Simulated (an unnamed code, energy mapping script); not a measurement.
# EuAl4: exchange couplings from total energies, part 2 of 2

Aim: the exchange couplings of EuAl4 from the energies of a few collinear orders, and the ordering temperature that they give.

PBE with U = 6 eV on Eu f, ortho-atomic projectors; plane waves, U on orthogonalised atomic orbitals unless named otherwise, collinear spin, no spin–orbit coupling.

So far. Step 8 (Order 5: parallel, cell C of 10 atoms): The run ends ferromagnetic. For each magnetic atom its energy differs from the parallel run of the first cell by -5.23 meV, an error that one common reference would have brought in. Step 9 (Order 6: compensated +−, cell C of 10 atoms): The run ends antiferromagnetic, 1.67 meV a magnetic atom below the parallel order of its cell (energies taken at zero occupation width, not the printed F).

### 10. Run 7 (parallel; cell D, 15 atoms)

The input, input.yaml:

```yaml
crystal:
  lattice:
    - [4.3358721, -4.3358721, 0.0]
    - [2.16793605, -2.16793605, -5.59596076]
    - [8.6717442, 4.3358721, 0.0]
  atoms:
    - { symbol: Eu, position: [0.0, 0.0, 0.0], spin: 7.0 }
    - { symbol: Eu, position: [0.333333333, 0.0, 0.333333333], spin: 7.0 }
    - { symbol: Eu, position: [0.666666667, 0.0, 0.666666667], spin: 7.0 }
    - { symbol: Al, position: [0.916666667, 0.5, 0.166666667] }
    - { symbol: Al, position: [0.25, 0.5, 0.5] }
    - { symbol: Al, position: [0.583333333, 0.5, 0.833333333] }
    - { symbol: Al, position: [0.416666667, 0.5, 0.166666667] }
    - { symbol: Al, position: [0.75, 0.5, 0.5] }
    - { symbol: Al, position: [0.083333333, 0.5, 0.833333333] }
    - { symbol: Al, position: [0.61421814, 0.77156372, 0.0] }
    - { symbol: Al, position: [0.947551473, 0.77156372, 0.333333333] }
    - { symbol: Al, position: [0.280884807, 0.77156372, 0.666666667] }
    - { symbol: Al, position: [0.38578186, 0.22843628, 0.0] }
    - { symbol: Al, position: [0.719115193, 0.22843628, 0.333333333] }
    - { symbol: Al, position: [0.052448527, 0.22843628, 0.666666667] }
magnetization:
  spin_polarized: true
kpoints:
  mp_grid: { grid: [6, 6, 6] }
hamiltonian:
  xc: pbe
  hubbard:
    sites:
      - { species: Eu, l: f, u_eff: 6.0 }
      - { site: 0, l: f, u_eff: 6.0, starting_ns: [{ spin: up, occupation_matrix: eu1_major }, { spin: down, occupation_matrix: eu1_minor }] }
      - { site: 1, l: f, u_eff: 6.0, starting_ns: [{ spin: up, occupation_matrix: eu1_major }, { spin: down, occupation_matrix: eu1_minor }] }
      - { site: 2, l: f, u_eff: 6.0, starting_ns: [{ spin: up, occupation_matrix: eu1_major }, { spin: down, occupation_matrix: eu1_minor }] }
    projectors: ortho-atomic
    occupation_matrices:
      eu1_major:
        matrix:
          - [0.993, 0.0, 0.0, 0.0, 0.0, 0.0, 0.0]
          - [0.0, 0.99, 0.0, 0.0, 0.0, 0.0, 0.0]
          - [0.0, 0.0, 0.99, 0.0, 0.0, 0.0, 0.0]
          - [0.0, 0.0, 0.0, 0.992, 0.0, 0.0, 0.0]
          - [0.0, 0.0, 0.0, 0.0, 0.985, 0.0, 0.0]
          - [0.0, 0.0, 0.0, 0.0, 0.0, 0.99, 0.0]
          - [0.0, 0.0, 0.0, 0.0, 0.0, 0.0, 0.99]
      eu1_minor:
        matrix:
          - [0.001, 0.0, 0.0, 0.0, 0.0, 0.0, 0.0]
          - [0.0, 0.001, 0.0, 0.0, 0.0, 0.0, 0.0]
          - [0.0, 0.0, 0.001, 0.0, 0.0, 0.0, 0.0]
          - [0.0, 0.0, 0.0, 0.001, 0.0, 0.0, 0.0]
          - [0.0, 0.0, 0.0, 0.0, 0.002, 0.0, 0.0]
          - [0.0, 0.0, 0.0, 0.0, 0.0, 0.001, 0.0]
          - [0.0, 0.0, 0.0, 0.0, 0.0, 0.0, 0.001]
scf:
  occupations: { method: fermi_dirac, width: 0.1 }
output:
  eigenvalues: true
```

On the command line:

```console
$ dft run input.yaml --threads 4 --pin off --max-ram 8192MiB --backend cpu --events-out ev --progress --plain --runs-dir out
```

Wall time 80 s (4 threads of Arm Neoverse V2, shared host); peak memory 2.2 GiB.

The run ends ferromagnetic. For each magnetic atom its energy differs from the parallel run of the first cell by 3.86 meV, an error that one common reference would have brought in.

### 11. Uncompensated ++− start in cell D (15 atoms)

This order reverses 2.67 of the 4 neighbours at 4.34 Å, 1.33 of the 4 neighbours at 6.13 Å and 2.67 of the 8 neighbours at 6.38 Å, counted for an average magnetic atom.

Changes to input.yaml since step 10:

```diff
@@ -8,3 +8,3 @@
     - { symbol: Eu, position: [0.333333333, 0.0, 0.333333333], spin: 7.0 }
-    - { symbol: Eu, position: [0.666666667, 0.0, 0.666666667], spin: 7.0 }
+    - { symbol: Eu, position: [0.666666667, 0.0, 0.666666667], spin: -7.0 }
     - { symbol: Al, position: [0.916666667, 0.5, 0.166666667] }
@@ -32,3 +32,3 @@
       - { site: 1, l: f, u_eff: 6.0, starting_ns: [{ spin: up, occupation_matrix: eu1_major }, { spin: down, occupation_matrix: eu1_minor }] }
-      - { site: 2, l: f, u_eff: 6.0, starting_ns: [{ spin: up, occupation_matrix: eu1_major }, { spin: down, occupation_matrix: eu1_minor }] }
+      - { site: 2, l: f, u_eff: 6.0, starting_ns: [{ spin: up, occupation_matrix: eu1_minor }, { spin: down, occupation_matrix: eu1_major }] }
     projectors: ortho-atomic
```

It took 66 s on 4 threads; peak memory 2.2 GiB.

The run ends ferrimagnetic, 2.22 meV a magnetic atom above the parallel order of its cell (energies taken at zero occupation width, not the printed F).

### 12. Parallel start in cell E (15 atoms)

This run holds the same structure in another cell (c 9.695 → 8.850 Å, α 81.3 → 102.8°, β 71.6 → 110.3°, γ 61.3 → 90.0°).

The input, input.yaml:

```yaml
crystal:
  lattice:
    - [-4.3358721, -4.3358721, 0.0]
    - [2.16793605, -2.16793605, -5.59596076]
    - [6.50380815, -2.16793605, 5.59596076]
  atoms:
    - { symbol: Eu, position: [0.666666667, 0.333333333, 0.333333333], spin: 7.0 }
    - { symbol: Eu, position: [0.333333333, 0.666666667, 0.666666667], spin: 7.0 }
    - { symbol: Eu, position: [0.0, 0.0, 0.0], spin: 7.0 }
    - { symbol: Al, position: [0.416666667, 0.833333333, 0.333333333] }
    - { symbol: Al, position: [0.083333333, 0.166666667, 0.666666667] }
    - { symbol: Al, position: [0.75, 0.5, 0.0] }
    - { symbol: Al, position: [0.583333333, 0.166666667, 0.666666667] }
    - { symbol: Al, position: [0.25, 0.5, 0.0] }
    - { symbol: Al, position: [0.916666667, 0.833333333, 0.333333333] }
    - { symbol: Al, position: [0.871406047, 0.514375813, 0.742812093] }
    - { symbol: Al, position: [0.538072713, 0.847709147, 0.076145427] }
    - { symbol: Al, position: [0.20473938, 0.18104248, 0.40947876] }
    - { symbol: Al, position: [0.79526062, 0.81895752, 0.59052124] }
    - { symbol: Al, position: [0.461927287, 0.152290853, 0.923854573] }
    - { symbol: Al, position: [0.128593953, 0.485624187, 0.257187907] }
magnetization:
  spin_polarized: true
kpoints:
  mp_grid: { grid: [5, 5, 5] }
hamiltonian:
  xc: pbe
  hubbard:
    sites:
      - { species: Eu, l: f, u_eff: 6.0 }
      - { site: 0, l: f, u_eff: 6.0, starting_ns: [{ spin: up, occupation_matrix: eu1_major }, { spin: down, occupation_matrix: eu1_minor }] }
      - { site: 1, l: f, u_eff: 6.0, starting_ns: [{ spin: up, occupation_matrix: eu1_major }, { spin: down, occupation_matrix: eu1_minor }] }
      - { site: 2, l: f, u_eff: 6.0, starting_ns: [{ spin: up, occupation_matrix: eu1_major }, { spin: down, occupation_matrix: eu1_minor }] }
    projectors: ortho-atomic
    occupation_matrices:
      eu1_major:
        matrix:
          - [0.993, 0.0, 0.0, 0.0, 0.0, 0.0, 0.0]
          - [0.0, 0.99, 0.0, 0.0, 0.0, 0.0, 0.0]
          - [0.0, 0.0, 0.99, 0.0, 0.0, 0.0, 0.0]
          - [0.0, 0.0, 0.0, 0.992, 0.0, 0.0, 0.0]
          - [0.0, 0.0, 0.0, 0.0, 0.985, 0.0, 0.0]
          - [0.0, 0.0, 0.0, 0.0, 0.0, 0.99, 0.0]
          - [0.0, 0.0, 0.0, 0.0, 0.0, 0.0, 0.99]
      eu1_minor:
        matrix:
          - [0.001, 0.0, 0.0, 0.0, 0.0, 0.0, 0.0]
          - [0.0, 0.001, 0.0, 0.0, 0.0, 0.0, 0.0]
          - [0.0, 0.0, 0.001, 0.0, 0.0, 0.0, 0.0]
          - [0.0, 0.0, 0.0, 0.001, 0.0, 0.0, 0.0]
          - [0.0, 0.0, 0.0, 0.0, 0.002, 0.0, 0.0]
          - [0.0, 0.0, 0.0, 0.0, 0.0, 0.001, 0.0]
          - [0.0, 0.0, 0.0, 0.0, 0.0, 0.0, 0.001]
scf:
  occupations: { method: fermi_dirac, width: 0.1 }
output:
  eigenvalues: true
```

Run time: 65 s. Hardware: 4 threads; peak memory 2 GiB.

The run ends ferromagnetic. For each magnetic atom its energy differs from the parallel run of the first cell by 11.19 meV, an error that one common reference would have brought in.

### 13. Order 10: uncompensated ++−, cell E of 15 atoms

This order reverses 2.67 of the 4 neighbours at 4.34 Å, 1.33 of the 4 neighbours at 6.13 Å and 4 of the 8 neighbours at 6.38 Å, counted for an average magnetic atom.

Changes to input.yaml since step 12:

```diff
@@ -8,3 +8,3 @@
     - { symbol: Eu, position: [0.333333333, 0.666666667, 0.666666667], spin: 7.0 }
-    - { symbol: Eu, position: [0.0, 0.0, 0.0], spin: 7.0 }
+    - { symbol: Eu, position: [0.0, 0.0, 0.0], spin: -7.0 }
     - { symbol: Al, position: [0.416666667, 0.833333333, 0.333333333] }
@@ -32,3 +32,3 @@
       - { site: 1, l: f, u_eff: 6.0, starting_ns: [{ spin: up, occupation_matrix: eu1_major }, { spin: down, occupation_matrix: eu1_minor }] }
-      - { site: 2, l: f, u_eff: 6.0, starting_ns: [{ spin: up, occupation_matrix: eu1_major }, { spin: down, occupation_matrix: eu1_minor }] }
+      - { site: 2, l: f, u_eff: 6.0, starting_ns: [{ spin: up, occupation_matrix: eu1_minor }, { spin: down, occupation_matrix: eu1_major }] }
     projectors: ortho-atomic
```

Elapsed: 62 s, on 4 threads; peak memory 2 GiB.

The run ends ferrimagnetic, 0.88 meV a magnetic atom above the parallel order of its cell (energies taken at zero occupation width, not the printed F).

### 14. From energies to couplings

Each energy difference is a sum of couplings weighted by the pairs that the order reverses. A few near shells are fitted to the differences by least squares. Energies are those extrapolated to zero occupation width, not the free energies F.

The orders that converged (zero: parallel moments in the same cell):

```tsv
order	atoms	energy (meV a magnetic atom)	moments (μB)	moments kept as typed	opposed neighbours at 4.34, 6.13, 6.38 Å
parallel in cell A	10	0.00	6.94	yes	0, 0, 0
compensated +− in cell A	10	2.15	6.93	yes	2, 4, 4
parallel in cell B	10	0.00	6.93	yes	0, 0, 0
compensated +− in cell B	10	0.04	6.94	yes	4, 0, 4
parallel in cell C	10	0.00	6.93	yes	0, 0, 0
compensated +− in cell C	10	-1.67	6.94	yes	0, 0, 8
parallel in cell D	15	0.00	6.93	yes	0, 0, 0
uncompensated ++− in cell D	15	2.22	6.93	yes	2.67, 1.33, 2.67
parallel in cell E	15	0.00	6.94	yes	0, 0, 0
uncompensated ++− in cell E	15	0.88	6.94	yes	2.67, 1.33, 4
```

Couplings from the energies, with E = −Σ J e·e over ordered pairs:

```tsv
pair	distance (Å)	neighbours	J (meV)
Eu–Eu	4.34	4	0.174
Eu–Eu	6.13	4	0.331
Eu–Eu	6.38	8	-0.110
```

Adding the shell at 8.67 Å gives 0.11, 0.32, -0.11 and 0.15 meV.

Limits of this fit: it misses the energies by up to 0.99 meV, so no temperature is drawn; the parallel runs differ by 16 meV between cells, so mesh or basis is not converged.

### 15. Outcome

| Item | Value |
| --- | --- |
| lowest order tried | compensated +− in cell C |
| largest fitted value, Eu–Eu at 6.13 Å | 0.331 meV |

In words: Of the orders tried, EuAl4 prefers the order “compensated +− in cell C” under PBE+U (6 eV), with 0 of 4 neighbours at 4.34 Å, 0 of 4 neighbours at 6.13 Å and 8 of 8 neighbours at 6.38 Å opposed. The largest fitted coupling is the Eu–Eu pair at 6.13 Å, ferromagnetic at 0.33 meV. The orders also reverse pairs at 8.67 and 8.85 Å, which are not fitted, so the fitted values hold their part too. With 5 differences for 3 couplings the fit misses by 0.99 meV at most, which is not small: farther shells, terms beyond the Heisenberg form or the mesh can cause that. Moments change by under 0.1 % against the parallel run of the same cell, so their size stays put. Every order is gapless on its mesh at this level. In a metal exchange reaches farther, and a short model of fixed moments is less apt. The fit is in doubt: the parallel runs differ by 16 meV between cells, so mesh or basis is not converged. The couplings are then rough, the small ones most of all.

1 further run of the session is left out of this account and of its counts and ranges: runs hit by known faults of a program or its files, repeats, responses too ill-conditioned to give a U, cells squeezed past sense, harmless faults, or fits whose shells could not be counted again from the structure.

[Logs and program files are shortened in this print: banners, set-up blocks, solver, clock and traceback lines can be left out without a mark of their own.]

[Logs are printed without paths, hosts, clocks, repeated set-up lines and the standing remarks that a program may print on its own settings, such as how far it seeks lower states.]

[Hosts, paths, dates, database ids (printed as entryN), source tags and the programs' standing remarks are cut or masked in the printed files.]

[Where a cell is said to come from a database of computed structures, the database is the Materials Project.]
